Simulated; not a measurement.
# Levels of theory for the phonons of Co3O4 (Fd-3m), part 2 of 4

Aim: how much do the phonons of Co3O4 (Fd-3m) hang on the functional and the potentials, and what does each cost?

DFT PBEsol+U, scalar-relativistic, plane waves, PAW; PAW set soft_1 (the session's first sound run).

So far. Step 4 (A magnetic order at the starting cell, 28 atoms): At this level the gap is 1.84 eV on the k-mesh of the self-consistent run, which can miss the band edges. The cell carries a net spin moment of 0.00 μB and an absolute one of 12.02 μB, so the moments cancel. Step 7 (The orders compared): The start carried on is the ferromagnetic one.

The database entry behind the starting cell differs from later determinations by our own check (0.1 to 0.3 % short, probably kX units), so it need not match the best structure at ambient conditions.

In doubt: warnings of the run leave room for a lower electronic state, so energies may not be the lowest and differences between runs may mislead.

### 8. Relaxation

Harmonic phonons are second derivatives at a point where the forces vanish, and they are wanted at zero stress, so atoms and cell are relaxed first.

System of this step: Co3O4 (Fd-3m). The structure is cubic, space group Fd-3m (No. 227). Conventional cell: a = 8.065 Å, b = 8.065 Å, c = 8.065 Å, α = 90.00°, β = 90.00°, γ = 90.00°. Nearest to Co lie 6 O at 1.92 Å. Nearest to Co lie 4 O at 1.93 Å. O has 4 Co at 1.92 to 1.93 Å nearest. Farther neighbours and most contacts between anions are not listed.

The input, input.yaml:

```yaml
crystal:
  lattice:
    - [0.0, 4.0325, 4.0325]
    - [4.0325, 0.0, 4.0325]
    - [4.0325, 4.0325, 0.0]
  atoms:
    - { symbol: Co, position: [0.625, 0.625, 0.625] }
    - { symbol: Co, position: [0.125, 0.625, 0.625] }
    - { symbol: Co, position: [0.625, 0.625, 0.125] }
    - { symbol: Co, position: [0.625, 0.125, 0.625] }
    - { symbol: Co, position: [0.0, 0.0, 0.0], spin: 2.6 }
    - { symbol: Co, position: [0.25, 0.25, 0.25], spin: 2.6 }
    - { symbol: O, position: [0.388, 0.388, 0.388] }
    - { symbol: O, position: [0.414, 0.862, 0.862] }
    - { symbol: O, position: [0.388, 0.388, 0.836] }
    - { symbol: O, position: [0.862, 0.414, 0.862] }
    - { symbol: O, position: [0.836, 0.388, 0.388] }
    - { symbol: O, position: [0.862, 0.862, 0.862] }
    - { symbol: O, position: [0.388, 0.836, 0.388] }
    - { symbol: O, position: [0.862, 0.862, 0.414] }
kpoints:
  mp_grid: { grid: [6, 6, 6] }
hamiltonian:
  xc: pbesol
  hubbard:
    sites: [{ species: Co, l: d, u_eff: 3.32 }]
    projectors: ortho-atomic
  pseudopotentials: { kind: paw, paw: { folder: soft_1 }, xc_functional: pbe }
scf:
  occupations: { method: gaussian, width: 0.02 }
output:
  forces: true
  stress: true
  eigenvalues: true
  populations: true
magnetization:
  spin_polarized: true
relax:
  adjacent_minimum: "off"
  f_tol: 0.005
  max_steps: 80
  cell: { stress_tol: 0.05 }
```

Started as:

```
$ dft run input.yaml --threads 16 --pin off --max-ram 61440MiB --backend cuda --events-out ev --progress --plain --runs-dir out --max-vram 78GiB
```

Numbers of over 12 decimals in the logs are rounded to 6 here.

The log of the run:

```text
[...]
Crystal: 14 atoms, lattice volume = 131.145 Å³
Basis set: ecut = 420 eV, 2637 PW (Γ), exchange–correlation on 80×80×80 points (8 copies of the dense FFT grid, shifted against one another)
Bands: 94, of which v1, the nominal top of the filled ones, is band 75 counted from 1 (74 counted from 0)
Symmetry: 48 space group operations
[...]
k-points: 16 of 216
[...]
Starting moments: Σ|m| = 5.2 μB on 2 of 14 sites
[...]
SCF iter   1: F=—  HF=-35042.760578 eV  |F-HF|=—  |Δ(HF+E_count)|=         —  Δρ=2.57e-1 (↑1.90e-1 ↓2.57e-1)  dr2=1.97e2  dr2_m=4.67e0  M=2.722 μB ∫|m|=3.111 μB  β_m=0.30  ethr=3.10e-3  ⟨swp⟩=6.0  Hψ=9610  notcnv=0  defer=40
[...]
SCF iter   5: F=—  HF=-35028.725109 eV  |F-HF|=—  |Δ(HF+E_count)|=   1.85e-4  Δρ=1.78e-2 (↑1.52e-2 ↓1.78e-2)  dr2=1.03e0  dr2_m=1.37e-2  M=6.000 μB ∫|m|=6.041 μB  β_m=0.32  ethr=1.82e-3  ⟨swp⟩=3.4  Hψ=5424  notcnv=0  defer=362
[...]
SCF 1 converged in 23 iterations: F = -35029.996580 eV  dr2 = 7.69e-9
[...]
relax step   1: F+E_penalty+E_count = -35029.99658006 eV  Δ(F+E_penalty+E_count) = +0.000e0 eV  max|allowed force component| = 2.438e-1 eV/Å  Δτ_max = 0.0000 Å  P = -2.281 GPa  Ω = 131.145 Å³  (23 SCF iters, dr2 threshold 1.00e-7 eV, accepted)
[...]
SCF 2 converged in 6 iterations: F = -35030.019189 eV  dr2 = 8.61e-7
relax step   2: F+E_penalty+E_count = -35030.01918910 eV  Δ(F+E_penalty+E_count) = -2.261e-2 eV  max|allowed force component| = 1.346e-1 eV/Å  Δτ_max = 0.0062 Å  P = -1.213 GPa  Ω = 130.716 Å³  energy of the carried Pulay correction = +1.626e-3 eV  (6 SCF iters, dr2 threshold 1.40e-6 eV, accepted)
[...]
SCF 3 converged in 7 iterations: F = -35030.029711 eV  dr2 = 1.27e-6
relax step   3: F+E_penalty+E_count = -35030.02971124 eV  Δ(F+E_penalty+E_count) = -1.052e-2 eV  max|allowed force component| = 2.775e-3 eV/Å  Δτ_max = 0.0078 Å  P = +0.033 GPa  Ω = 130.258 Å³  energy of the carried Pulay correction = +3.363e-3 eV  (7 SCF iters, dr2 threshold 1.40e-6 eV, accepted)
[...]
SCF 4 converged in 11 iterations: F = -35030.026691 eV  dr2 = 2.21e-12
relax step   4: F+E_penalty+E_count = -35030.02669102 eV  Δ(F+E_penalty+E_count) = +3.020e-3 eV  max|allowed force component| = 2.820e-3 eV/Å  Δτ_max = 0.0000 Å  P = -0.008 GPa  Ω = 130.258 Å³  stress off target by 7.79e-3 GPa  SCF on the basis re-selected at this cell (its energy is not comparable with the rows above)  (11 SCF iters)
[...]
SCF converged after 11 iterations
[...]
Occupation matrices written to <dir>
--- Relaxed structure (3 steps of the walk, 3 accepted, 1 SCFs on fresh bases) ---
  F+E_penalty+E_count = -35030.02669102 eV   max|allowed force component| = 2.820e-3 eV/Å   (the final SCF, on the basis selected at the relaxed cell)
  cell:  # Å, volume = 130.2581 Å³
    - [0, 4.023385, 4.023385]
    - [4.023385, 0, 4.023385]
    - [4.023385, 4.023385, 0]
  atoms:
    - { symbol: Co, position: [0.625, 0.625, 0.625] }
    - { symbol: Co, position: [0.125000, 0.625, 0.625] }
    - { symbol: Co, position: [0.625, 0.625, 0.125000] }
    - { symbol: Co, position: [0.625, 0.125000, 0.625] }
    - { symbol: Co, position: [0, 0, 0] }
    - { symbol: Co, position: [0.25, 0.25, 0.25] }
    - { symbol: O, position: [0.389000, 0.389000, 0.389000] }
    - { symbol: O, position: [0.417000, 0.861000, 0.861000] }
    - { symbol: O, position: [0.389000, 0.389000, 0.833000] }
    - { symbol: O, position: [0.861000, 0.417000, 0.861000] }
    - { symbol: O, position: [0.833000, 0.389000, 0.389000] }
    - { symbol: O, position: [0.861000, 0.861000, 0.861000] }
    - { symbol: O, position: [0.389000, 0.833000, 0.389000] }
    - { symbol: O, position: [0.861000, 0.861000, 0.417000] }
--- Löwdin populations: 14 sites ---
  site symbol       q [e]    m [muB]
     0     Co     15.8466     0.0611
     1     Co     15.8466     0.0611
     2     Co     15.8466     0.0611
     3     Co     15.8466     0.0611
     4     Co     15.7518     2.6054
     5     Co     15.7518     2.6054
     6      O      6.8063     0.0590
     7      O      6.8063     0.0590
     8      O      6.8063     0.0590
     9      O      6.8063     0.0590
    10      O      6.8063     0.0590
    11      O      6.8063     0.0590
    12      O      6.8063     0.0590
    13      O      6.8063     0.0590
  spilling = 0.004400 (of n_electrons = 150.000000)
```

The job ended after 6.3 s (1 × NVIDIA GB200 with 16 threads of Arm Neoverse V2, shared host; peak memory 1.1 GiB; 46 s of CPU time).

Relaxation path:

```tsv
step	energy less that of the first step (eV)	largest force component (eV/Å)	pressure (GPa)	volume (Å³)
1	0.0000	0.2438	-2.28	131.15
2	-0.0226	0.1346	-1.21	130.72
3	-0.0331	0.0028	0.03	130.26
4	-0.0301	0.0028	-0.01	130.26
```

The log counts 1 steps on a newly chosen plane-wave basis, not all of them marked here; energy and pressure can jump at such steps.

The run keeps the 48 symmetry operations that it works with, so distortions that break them were not tested.

```tsv
conventional cell, symmetrised	before	after	change
a (Å)	8.065	8.047	-0.2 %
b (Å)	8.065	8.047	-0.2 %
c (Å)	8.065	8.047	-0.2 %
volume (Å³/atom)	9.37	9.30	-0.7 %
```

The atoms that moved most (Å, as changes of fractional coordinates times the final cell):

```tsv
atom	dx	dy	dz	length
O13	-0.008	0.008	-0.008	0.014
O11	0.008	-0.008	-0.008	0.014
O9	-0.008	-0.008	0.008	0.014
O7	0.008	0.008	0.008	0.014
O10	0.008	-0.008	0.008	0.014
O8	-0.008	0.008	0.008	0.014
O14	0.008	0.008	-0.008	0.014
O12	-0.008	-0.008	-0.008	0.014
```

Final coordinates:

```cif
data_structure
_symmetry_space_group_name_H-M 'P 1'
_symmetry_Int_Tables_number 1
_cell_length_a 5.6899
_cell_length_b 5.6899
_cell_length_c 5.6899
_cell_angle_alpha 60.000
_cell_angle_beta 60.000
_cell_angle_gamma 60.000
_cell_volume 130.26
loop_
_atom_site_label
_atom_site_type_symbol
_atom_site_fract_x
_atom_site_fract_y
_atom_site_fract_z
_atom_site_occupancy
Co1 Co 0.62500 0.62500 0.62500 1
Co2 Co 0.12500 0.62500 0.62500 1
Co3 Co 0.62500 0.62500 0.12500 1
Co4 Co 0.62500 0.12500 0.62500 1
Co5 Co 0.00000 0.00000 0.00000 1
Co6 Co 0.25000 0.25000 0.25000 1
O7 O 0.38900 0.38900 0.38900 1
O8 O 0.41700 0.86100 0.86100 1
O9 O 0.38900 0.38900 0.83300 1
O10 O 0.86100 0.41700 0.86100 1
O11 O 0.83300 0.38900 0.38900 1
O12 O 0.86100 0.86100 0.86100 1
O13 O 0.38900 0.83300 0.38900 1
O14 O 0.86100 0.86100 0.41700 1
```

This step gave:

```
absolute magnetization : 6.049 μB
pressure               : -0.007786 GPa
gap on the k-mesh      : 1.804 eV
volume per atom        : 9.304 Å³
gap by spin            : 1.972, 1.903 eV
direct gap on mesh     : 1.920 eV
```

In this step the volume went from 9.37 to 9.30 Å³/atom.

### 9. Tight relaxation

Phonons need a cell at rest on their own settings, so the relaxation is repeated with tight tolerances on forces and stress, using the mesh and the filling of the phonon run that follows.

input.yaml, the sections that differ from step 8:

```yaml
crystal:
  lattice:
    - [0.0, 4.0233852138, 4.0233852138]
    - [4.0233852138, 0.0, 4.0233852138]
    - [4.0233852138, 4.0233852138, 0.0]
  atoms:
    - { symbol: Co, position: [0.625, 0.625, 0.625] }
    - { symbol: Co, position: [0.125, 0.625, 0.625] }
    - { symbol: Co, position: [0.625, 0.625, 0.125] }
    - { symbol: Co, position: [0.625, 0.125, 0.625] }
    - { symbol: Co, position: [0.0, 0.0, 0.0], spin: 2.6 }
    - { symbol: Co, position: [0.25, 0.25, 0.25], spin: 2.6 }
    - { symbol: O, position: [0.3889999647, 0.3889999647, 0.3889999647] }
    - { symbol: O, position: [0.416999894, 0.8610000353, 0.8610000353] }
    - { symbol: O, position: [0.3889999647, 0.3889999647, 0.833000106] }
    - { symbol: O, position: [0.8610000353, 0.416999894, 0.8610000353] }
    - { symbol: O, position: [0.833000106, 0.3889999647, 0.3889999647] }
    - { symbol: O, position: [0.8610000353, 0.8610000353, 0.8610000353] }
    - { symbol: O, position: [0.3889999647, 0.833000106, 0.3889999647] }
    - { symbol: O, position: [0.8610000353, 0.8610000353, 0.416999894] }
kpoints:
  mp_grid: { grid: [8, 8, 8] }
relax:
  adjacent_minimum: "off"
  f_tol: 0.001
  max_steps: 60
  cell: { stress_tol: 0.01 }
# hamiltonian, scf, output, magnetization: as in step 8
```

The log of the run:

```text
[...]
Crystal: 14 atoms, lattice volume = 130.258 Å³
Basis set: ecut = 420 eV, 2637 PW (Γ), exchange–correlation on 80×80×80 points (8 copies of the dense FFT grid, shifted against one another)
Bands: 94, of which v1, the nominal top of the filled ones, is band 75 counted from 1 (74 counted from 0)
Symmetry: 48 space group operations
[...]
k-points: 29 of 512
[...]
Starting moments: Σ|m| = 5.2 μB on 2 of 14 sites
[...]
--- Löwdin populations: 14 sites ---
  site symbol       q [e]    m [muB]
     0     Co     15.8466     0.0611
     1     Co     15.8466     0.0611
     2     Co     15.8466     0.0611
     3     Co     15.8466     0.0611
     4     Co     15.7517     2.6052
     5     Co     15.7517     2.6052
     6      O      6.8063     0.0590
     7      O      6.8063     0.0590
     8      O      6.8063     0.0590
     9      O      6.8063     0.0590
    10      O      6.8063     0.0590
    11      O      6.8063     0.0590
    12      O      6.8063     0.0590
    13      O      6.8063     0.0590
  spilling = 0.004400 (of n_electrons = 150.000000)
[key lines of the parts left out:]
SCF converged after 8 iterations
```

Elapsed: 9.5 s, on 1 × NVIDIA GB200 with 16 threads; peak memory 1.3 GiB.

Little changed from the start: no atom moved by 0.005 Å and no cell edge by 0.1 %.

This step gave:

* magnetization: 6 μB
* pressure: -3.22e-4 GPa
* gap on the k-mesh: 1.818 eV
* volume per atom: 9.303 Å³
* gap by spin: 1.986, 1.904 eV
* direct gap on mesh: 1.917 eV

The largest force component left is 0.0050 meV/Å and the pressure is 0.000 GPa, within the tolerances set. The cell now holds 9.30 Å³/atom.

(Continued in part 3 of 4.)

[Logs are printed without paths, hosts, clocks, repeated set-up lines and the standing remarks that a program may print on its own settings, such as how far it seeks lower states.]

[Hosts, paths, dates, database ids (printed as entryN), source tags and the programs' standing remarks are cut or masked in the printed files.]
